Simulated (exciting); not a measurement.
Consider CaSnO3, space group R-3.

```
Sn Ca O
1.0
     2.74352    1.58397    5.09550
    -2.74352    1.58397    5.09550
     0.00000   -3.16794    5.09550
Sn Ca O
2 2 6
Direct
  0.84470 0.84470 0.84470
  0.15530 0.15530 0.15530
  0.63300 0.63300 0.63300
  0.36700 0.36700 0.36700
  0.04000 0.80000 0.44700
  0.80000 0.44700 0.04000
  0.44700 0.04000 0.80000
  0.96000 0.20000 0.55300
  0.20000 0.55300 0.96000
  0.55300 0.96000 0.20000
```

Absorber: atom 5, with 1 Sn at 2.01 Å, 1 Sn at 2.06 Å, 1 Ca at 2.29 Å and 1 Ca at 2.57 Å (4-fold, site symmetry 1). Method: exciting, all-electron LAPW+lo, LDA, exchange and screened direct term (singlet BSE), 2×2×2 shifted k points, 54 conduction bands, |G+q| up to 3 bohr⁻¹, full RPA screening with nempty = 89, Lorentzian half width 0.45 eV.

Predict the O K near-edge structure at this level.

Bound core exciton? Undecided on this mesh: the first bright state (over 5 % of the brightest) lies at -0.49 eV from the Kohn–Sham onset and at -1.22 eV from the lowest bare transition of its own mesh. Maxima (height): 0.3 eV (0.76), 1.4 eV (1.00), 6.4 eV (0.61), 12.6 eV (0.18) and 18.9 eV (0.20).

Energy from the Kohn–Sham onset, core level to the lowest empty state found on the meshes used; Im ε in relative units:

```csv
E (eV),Im ε
-4.0,0.03
-3.5,0.03
-3.0,0.04
-2.5,0.05
-2.0,0.07
-1.5,0.11
-1.0,0.20
-0.5,0.40
0.0,0.62
0.5,0.75
1.0,0.85
1.5,1.00
2.0,0.89
2.5,0.80
3.0,0.72
3.5,0.66
4.0,0.60
4.5,0.55
5.0,0.56
5.5,0.55
6.0,0.57
6.5,0.61
7.0,0.58
7.5,0.50
8.0,0.42
8.5,0.32
9.0,0.26
9.5,0.23
10.0,0.22
10.5,0.19
11.0,0.17
11.5,0.15
12.0,0.16
12.5,0.18
13.0,0.17
13.5,0.17
14.0,0.16
14.5,0.15
15.0,0.15
15.5,0.16
16.0,0.18
16.5,0.19
17.0,0.18
17.5,0.19
18.0,0.18
18.5,0.19
19.0,0.20
19.5,0.17
20.0,0.17
20.5,0.19
```

A mesh of 8 points doesn't converge binding energies, and fine structure above the first lines is partly noise of the mesh. Exchange and the short-range direct term aren't converged in the kernel cutoff. The zero comes from the unshifted 3×3×3 ground-state mesh; it is exact only where the band minimum lies on that mesh. The Kohn–Sham onset, 503 eV, is no photon energy: the scale needs a rigid shift. No quasiparticle correction widens the gap or stretches the bands. Vibrations and energy-dependent lifetimes are left out. The structure is a published determination, not relaxed.

Wall times in the study that this comes from, which may hold more runs than are used here (exciting, LDA, LAPW, CaSnO3, 10 atoms), all on 2 MPI ranks of Arm Neoverse V1, shared host:

| run | k-mesh | empty bands | runs | wall time |
| --- | --- | --- | --- | --- |
| SCF | 3×3×3 | – | 2 | 3.8 to 4 min each |
| core-level BSE | 2×2×2 | 54 | 1 | 11 min |

Each time is that of one step. Some steps read the files of earlier runs, which need not all be listed here.

[Banner, clock and machine lines of the logs are left out without a mark of their own.]

[Logs are printed without paths, hosts, clocks, repeated set-up lines and the standing remarks that a program may print on its own settings, such as how far it seeks lower states.]

[Hosts, paths, dates, database ids (printed as entryN), source tags and the programs' standing remarks are cut or masked in the printed files.]
